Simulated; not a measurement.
## CaH2S2 (model structure): what the settings do to the optical spectrum

Aim: to see which settings the spectrum of CaH2S2 (model structure) depends on, and what each costs. The cell was made here by substitution or stacking, whether or not such a phase is known.

Main program and level: unnamed code; DFT, PBE, plane-wave PAW, default files, scalar-relativistic, independent-particle optical response without local fields.

Most raw output is cut from this account.

## (1) The structure

The cell holds 5 atoms: 1 Ca, 2 S and 2 H. Cell: a = 4.603 Å, b = 4.603 Å, c = 30.666 Å, α = 90.0°, β = 90.0°, γ = 60.0°. All O replaced by S in a single layer of CaH2O2. Vacuum lies along c. The height across the vacuum is the one that the program set for its solve, not the one typed.

## (2) Relaxation

The structure was built or cut out here, so it is relaxed before any spectrum is computed.

This step: DFT, PBE, plane-wave PAW, default files, scalar-relativistic, relaxation.

input.yaml

```yaml
crystal:
  lattice:
    - [4.60322606, 0.0, 0.0]
    - [2.30161303, 3.98651071, 0.0]
    - [0.0, 0.0, 18.88545421]
  atoms:
    - { symbol: Ca, position: [0.66666667, 0.66666667, 0.53845153] }
    - { symbol: S, position: [0.0, 0.0, 0.47063295] }
    - { symbol: S, position: [0.33333333, 0.33333333, 0.59088769] }
    - { symbol: H, position: [0.0, 0.0, 0.40911231] }
    - { symbol: H, position: [0.33333333, 0.33333333, 0.52889497] }
  periodic: [true, true, false]
kpoints:
  mp_grid: { grid: [7, 7, 1] }
scf:
  occupations: { method: fermi_dirac, width: 0.05 }
hamiltonian:
  xc: pbe
  pseudopotentials: { kind: paw }
output:
  forces: true
  stress: true
relax:
  f_tol: 0.02
  max_steps: 50
  cell: {}
```

On the command line:

```console
dft run input.yaml --threads 4 --pin off --max-ram 8192MiB --backend cpu --events-out ev --progress --plain --runs-dir out
```

It took 22 s on 4 threads of AMD EPYC 7R43, shared host; peak memory 0.78 GiB.

With the open boundary the program solves in a cell lengthened to 30.7 Å along the normal; volumes below are of that cell.

The steps of the relaxation:

```
step  energy less that of the first step (eV)  largest force component (eV/Å)  volume (Å³)
   1                                   0.0000                          7.8695       562.74
   2                                  -1.0095                          3.1079       560.95
   3                                  -1.2495                          0.8584       559.03
   4                                  -1.2812                          0.2968       548.09
   5                                  -1.2910                          0.0589       546.65
   6                                  -1.2931                          0.0372       543.00
   7                                  -1.2943                          0.0532       538.75
   8                                  -1.2946                          0.0088       537.44
  9*                                  -1.2934                          0.0086       537.44
```

Relaxation steps marked * repeat the geometry before them on a plane-wave basis chosen anew for their cell, so energy and pressure can jump there.

Forces are held to the 6 operations that the run works with; a distortion that breaks them can't arise in this run.

```
cell as run  before  after  change
      a (Å)   4.603  4.499  -2.3 %
      b (Å)   4.603  4.499  -2.3 %
```

The atoms that moved most (Å, along periodic axes as changes of fractional coordinates times the final cell, across vacuum about the mean position):

```
atom     dx     dy      dz  length
  H4  0.000  0.000  -0.255   0.255
  S3  0.000  0.000   0.246   0.246
  S2  0.000  0.000  -0.067   0.067
  H5  0.000  0.000   0.051   0.051
 Ca1  0.000  0.000   0.025   0.025
```

The relaxed structure:

```xyz
5
Lattice="4.4986 0.0000 0.0000 2.2493 3.8959 0.0000 0.0000 0.0000 30.6658" Properties=species:S:1:pos:R:3
Ca    4.4986    2.5972   10.1935
S     0.0000    0.0000    8.8211
S     2.2493    1.2986   11.4055
H     0.0000    0.0000    7.4712
H     2.2493    1.2986   10.0396
```

The relaxation ends with a largest force component of 0.0086 eV/Å.

## (3) Spectrum

With the density converged, the vertical transitions are summed over the zone.

This step: DFT, PBE, plane-wave PAW, default files, scalar-relativistic, independent-particle optical response without local fields.

input.yaml

```yaml
crystal:
  lattice:
    - [4.4985620586, 0.0, 0.0]
    - [2.2492810293, 3.8958690233, 0.0]
    - [0.0, 0.0, 30.665821231]
  atoms:
    - { symbol: Ca, position: [0.6666666667, 0.6666666667, 0.3324054788] }
    - { symbol: S, position: [0.0, 0.0, 0.2876540119] }
    - { symbol: S, position: [0.3333333333, 0.3333333333, 0.3719294604] }
    - { symbol: H, position: [0.0, 0.0, 0.2436322351] }
    - { symbol: H, position: [0.3333333333, 0.3333333333, 0.3273858609] }
  periodic: [true, true, false]
kpoints:
  mp_grid: { grid: [7, 7, 1] }
scf:
  occupations: { method: fixed }
hamiltonian:
  xc: pbe
  pseudopotentials: { kind: paw }
output:
  optics:
    e_range: [0, 20]
    de: 0.05
    sigma: 0.1
    nscf_kmesh: { grid: [9, 9, 1] }
    bands: { spectra_wanted_up_to: 20 }
```

Run time: 94 s. Hardware: 4 threads; peak memory 2.1 GiB; 5.9 min of CPU time.

Read-outs, printed or worked out from the files:

```
static polarisability along x                         : 1.315 Å
onset (0.5 % absorbance, or the direct gap if higher) : 3.920 eV
strongest absorbance peak                             : 6.573 eV
peak absorbance                                       : 13.97 %
least direct gap on the mesh                          : 3.920 eV
bands summed                                          : 156
spectra valid up to                                   : 27.50 eV
program's estimate of the k-sum error in Im epsilon   : 0.09 %
electrons in the f-sum                                : 18.73
```

The absorbance of the free sheet, E ∥ x or y has structure finer than the step of the table below, so its rows give means over 0.5 eV, whole bins alone (the curve runs from 0 to 20 eV). Peaks (eV: height): 4.30: 3.30, 5.10: 13.5, 5.85: 7.34, 6.55: 13.9, 7.50: 8.67, 8.75: 8.38, 13.05: 9.28.

Table of absorbance of the free sheet, E ∥ x or y by photon energy; means over each step:

```
photon energy (eV)  absorbance of the free sheet, E ∥ x or y (%)
               3.5                                        8.5e-4
               4.0                                          1.60
               4.5                                          2.60
               5.0                                          8.44
               5.5                                          6.46
               6.0                                          5.75
               6.5                                          11.3
               7.0                                          10.2
               7.5                                          7.32
               8.0                                          5.14
               8.5                                          6.05
               9.0                                          7.49
               9.5                                          6.84
              10.0                                          5.93
              10.5                                          5.62
              11.0                                          5.04
              11.5                                          5.03
              12.0                                          5.80
              12.5                                          5.58
              13.0                                          7.69
              13.5                                          5.40
              14.0                                          4.56
              14.5                                          3.76
              15.0                                          3.31
              15.5                                          2.73
              16.0                                          2.42
              16.5                                          2.18
              17.0                                          2.15
              17.5                                          1.93
              18.0                                          1.53
              18.5                                          1.20
              19.0                                          1.05
              19.5                                         0.903
```

## (4) Coarser mesh, 6×6×1

A change of the response mesh tests the sum over the zone.

Edit input.yaml of step 3 so:

```diff
@@ -24,3 +24,3 @@
     sigma: 0.1
-    nscf_kmesh: { grid: [9, 9, 1] }
+    nscf_kmesh: { grid: [6, 6, 1] }
     bands: { spectra_wanted_up_to: 20 }
```

The job ended after 69 s (4 threads; peak memory 2 GiB).

This step gave:

- peak absorbance: 13.98 %
- spectra valid up to: 27.51 eV
- program's estimate of the k-sum error in Im epsilon: 0.05 %

The absorbance of the free sheet has structure finer than the step of the table below, so its rows give means over 0.5 eV, whole bins alone (the curve runs from 0 to 20 eV). Peaks (eV: height): base run 4.30: 3.30, 5.10: 13.5, 5.85: 7.34, 6.55: 13.9, 7.50: 8.67, 8.75: 8.38, 13.05: 9.28; coarser mesh, 6×6×1 4.30: 3.30, 5.10: 13.5, 5.85: 7.34, 6.55: 13.9, 7.50: 8.68, 8.75: 8.38, 13.05: 9.28.

The runs together. Table of absorbance of the free sheet by photon energy; means over each step:

```
photon energy (eV)  base run (%)  coarser mesh, 6×6×1 (%)
               3.5        8.5e-4                   8.6e-4
               4.0          1.60                     1.60
               4.5          2.60                     2.60
               5.0          8.44                     8.44
               5.5          6.46                     6.45
               6.0          5.75                     5.75
               6.5          11.3                     11.3
               7.0          10.2                     10.2
               7.5          7.32                     7.32
               8.0          5.14                     5.14
               8.5          6.05                     6.05
               9.0          7.49                     7.50
               9.5          6.84                     6.84
              10.0          5.93                     5.93
              10.5          5.62                     5.62
              11.0          5.04                     5.04
              11.5          5.03                     5.03
              12.0          5.80                     5.80
              12.5          5.58                     5.58
              13.0          7.69                     7.69
              13.5          5.40                     5.40
              14.0          4.56                     4.55
              14.5          3.76                     3.75
              15.0          3.31                     3.32
              15.5          2.73                     2.73
              16.0          2.42                     2.42
              16.5          2.18                     2.18
              17.0          2.15                     2.15
              17.5          1.93                     1.93
              18.0          1.53                     1.53
              18.5          1.20                     1.20
              19.0          1.05                     1.05
              19.5         0.903                    0.903
```

The static polarisability stays at 1.32 Å, the least direct gap stays at 3.92 eV, the onset stays at 3.92 eV and the strongest peak stays at 6.57 eV, in 74 % of the base run's time.

## (5) Scissors of 0.5 eV

The gap is opened by hand; the transitions move up and the static response falls.

Edit input.yaml of step 4 so:

```diff
@@ -24,3 +24,4 @@
     sigma: 0.1
-    nscf_kmesh: { grid: [6, 6, 1] }
+    scissors: 0.5
+    nscf_kmesh: { grid: [9, 9, 1] }
     bands: { spectra_wanted_up_to: 20 }
```

The job ended after 95 s (4 threads; peak memory 2 GiB; 5.9 min of CPU time).

Numbers from this step:

| Item | Value |
| --- | --- |
| static polarisability along x | 1.227 Å |
| onset (0.5 % absorbance, or the direct gap if higher) | 4.420 eV |
| strongest absorbance peak | 7.072 eV |
| peak absorbance | 14.86 % |
| least direct gap on the mesh | 4.420 eV |
| bands summed | 150 |
| spectra valid up to | 27.17 eV |
| program's estimate of the k-sum error in Im epsilon | 0.09 % |
| electrons in the f-sum | 18.70 |

The absorbance of the free sheet has structure finer than the step of the table below, so its rows give means over 0.5 eV, whole bins alone (the curve runs from 0 to 20 eV). Peaks (eV: height): base run 4.30: 3.30, 5.10: 13.5, 5.85: 7.34, 6.55: 13.9, 7.50: 8.67, 8.75: 8.38, 13.05: 9.28; scissors of 0.5 eV 4.80: 3.67, 5.60: 14.6, 6.35: 7.92, 7.05: 14.8, 9.25: 8.82, 13.55: 9.60.

The runs together. The absorbance of the free sheet by photon energy; means over each step:

```
photon energy (eV)  base run (%)  scissors of 0.5 eV (%)
               3.5        8.5e-4                       0
               4.0          1.60                  9.7e-4
               4.5          2.60                    1.79
               5.0          8.44                    2.89
               5.5          6.46                    9.17
               6.0          5.75                    7.01
               6.5          11.3                    6.20
               7.0          10.2                    12.1
               7.5          7.32                    10.8
               8.0          5.14                    7.77
               8.5          6.05                    5.45
               9.0          7.49                    6.38
               9.5          6.84                    7.88
              10.0          5.93                    7.18
              10.5          5.62                    6.20
              11.0          5.04                    5.88
              11.5          5.03                    5.26
              12.0          5.80                    5.24
              12.5          5.58                    6.03
              13.0          7.69                    5.79
              13.5          5.40                    7.96
              14.0          4.56                    5.59
              14.5          3.76                    4.71
              15.0          3.31                    3.88
              15.5          2.73                    3.42
              16.0          2.42                    2.82
              16.5          2.18                    2.49
              17.0          2.15                    2.24
              17.5          1.93                    2.21
              18.0          1.53                    1.98
              18.5          1.20                    1.58
              19.0          1.05                    1.23
              19.5         0.903                    1.08
```

The static polarisability goes from 1.32 to 1.23 Å, the least direct gap goes from 3.92 to 4.42 eV, the onset goes from 3.92 to 4.42 eV and the strongest peak goes from 6.57 to 7.07 eV, at about the same cost.

## (6) One more variant

In this try the input is made faulty on purpose, to show what that does.

Edit input.yaml of step 5 so:

```diff
@@ -16,2 +16,3 @@
   occupations: { method: fixed }
+  max_iter: 60
 hamiltonian:
@@ -24,4 +25,4 @@
     sigma: 0.1
-    scissors: 0.5
     nscf_kmesh: { grid: [9, 9, 1] }
     bands: { spectra_wanted_up_to: 20 }
+    scheme: cold
```

Elapsed: 0.05 s, on 4 threads; peak memory 0.03 GiB.

The run ended with an error.

The fault put into the input: cold smearing asked as the line shape (output.optics.scheme = "cold").

The base run's input doesn't have this fault.

## (7) Biaxial strain, x +2.0 %, y +2.0 %

How does the response follow a deformation of the cell?

Edit input.yaml of step 6 so:

```diff
@@ -2,4 +2,4 @@
   lattice:
-    - [4.4985620586, 0.0, 0.0]
-    - [2.2492810293, 3.8958690233, 0.0]
+    - [4.5885332998, 0.0, 0.0]
+    - [2.2942666499, 3.9737864038, 0.0]
     - [0.0, 0.0, 30.665821231]
@@ -16,3 +16,2 @@
   occupations: { method: fixed }
-  max_iter: 60
 hamiltonian:
@@ -27,2 +26 @@
     bands: { spectra_wanted_up_to: 20 }
-    scheme: cold
```

It took 99 s on 4 threads; peak memory 2.2 GiB.

Read-outs, printed or worked out from the files:

| Item | Value |
| --- | --- |
| static polarisability along x | 1.288 Å |
| onset (0.5 % absorbance, or the direct gap if higher) | 3.883 eV |
| strongest absorbance peak | 6.335 eV |
| peak absorbance | 13.61 % |
| least direct gap on the mesh | 3.883 eV |
| bands summed | 161 |
| spectra valid up to | 27.50 eV |
| program's estimate of the k-sum error in Im epsilon | 0.1 % |
| electrons in the f-sum | 18.72 |

The atoms keep their fractional positions in the strained cell; they aren't relaxed.

(Part 1 of 2 ends here.)

[Logs are printed without paths, hosts, clocks, repeated set-up lines and the standing remarks that a program may print on its own settings, such as how far it seeks lower states.]

[Hosts, paths, dates, database ids (printed as entryN), source tags and the programs' standing remarks are cut or masked in the printed files.]
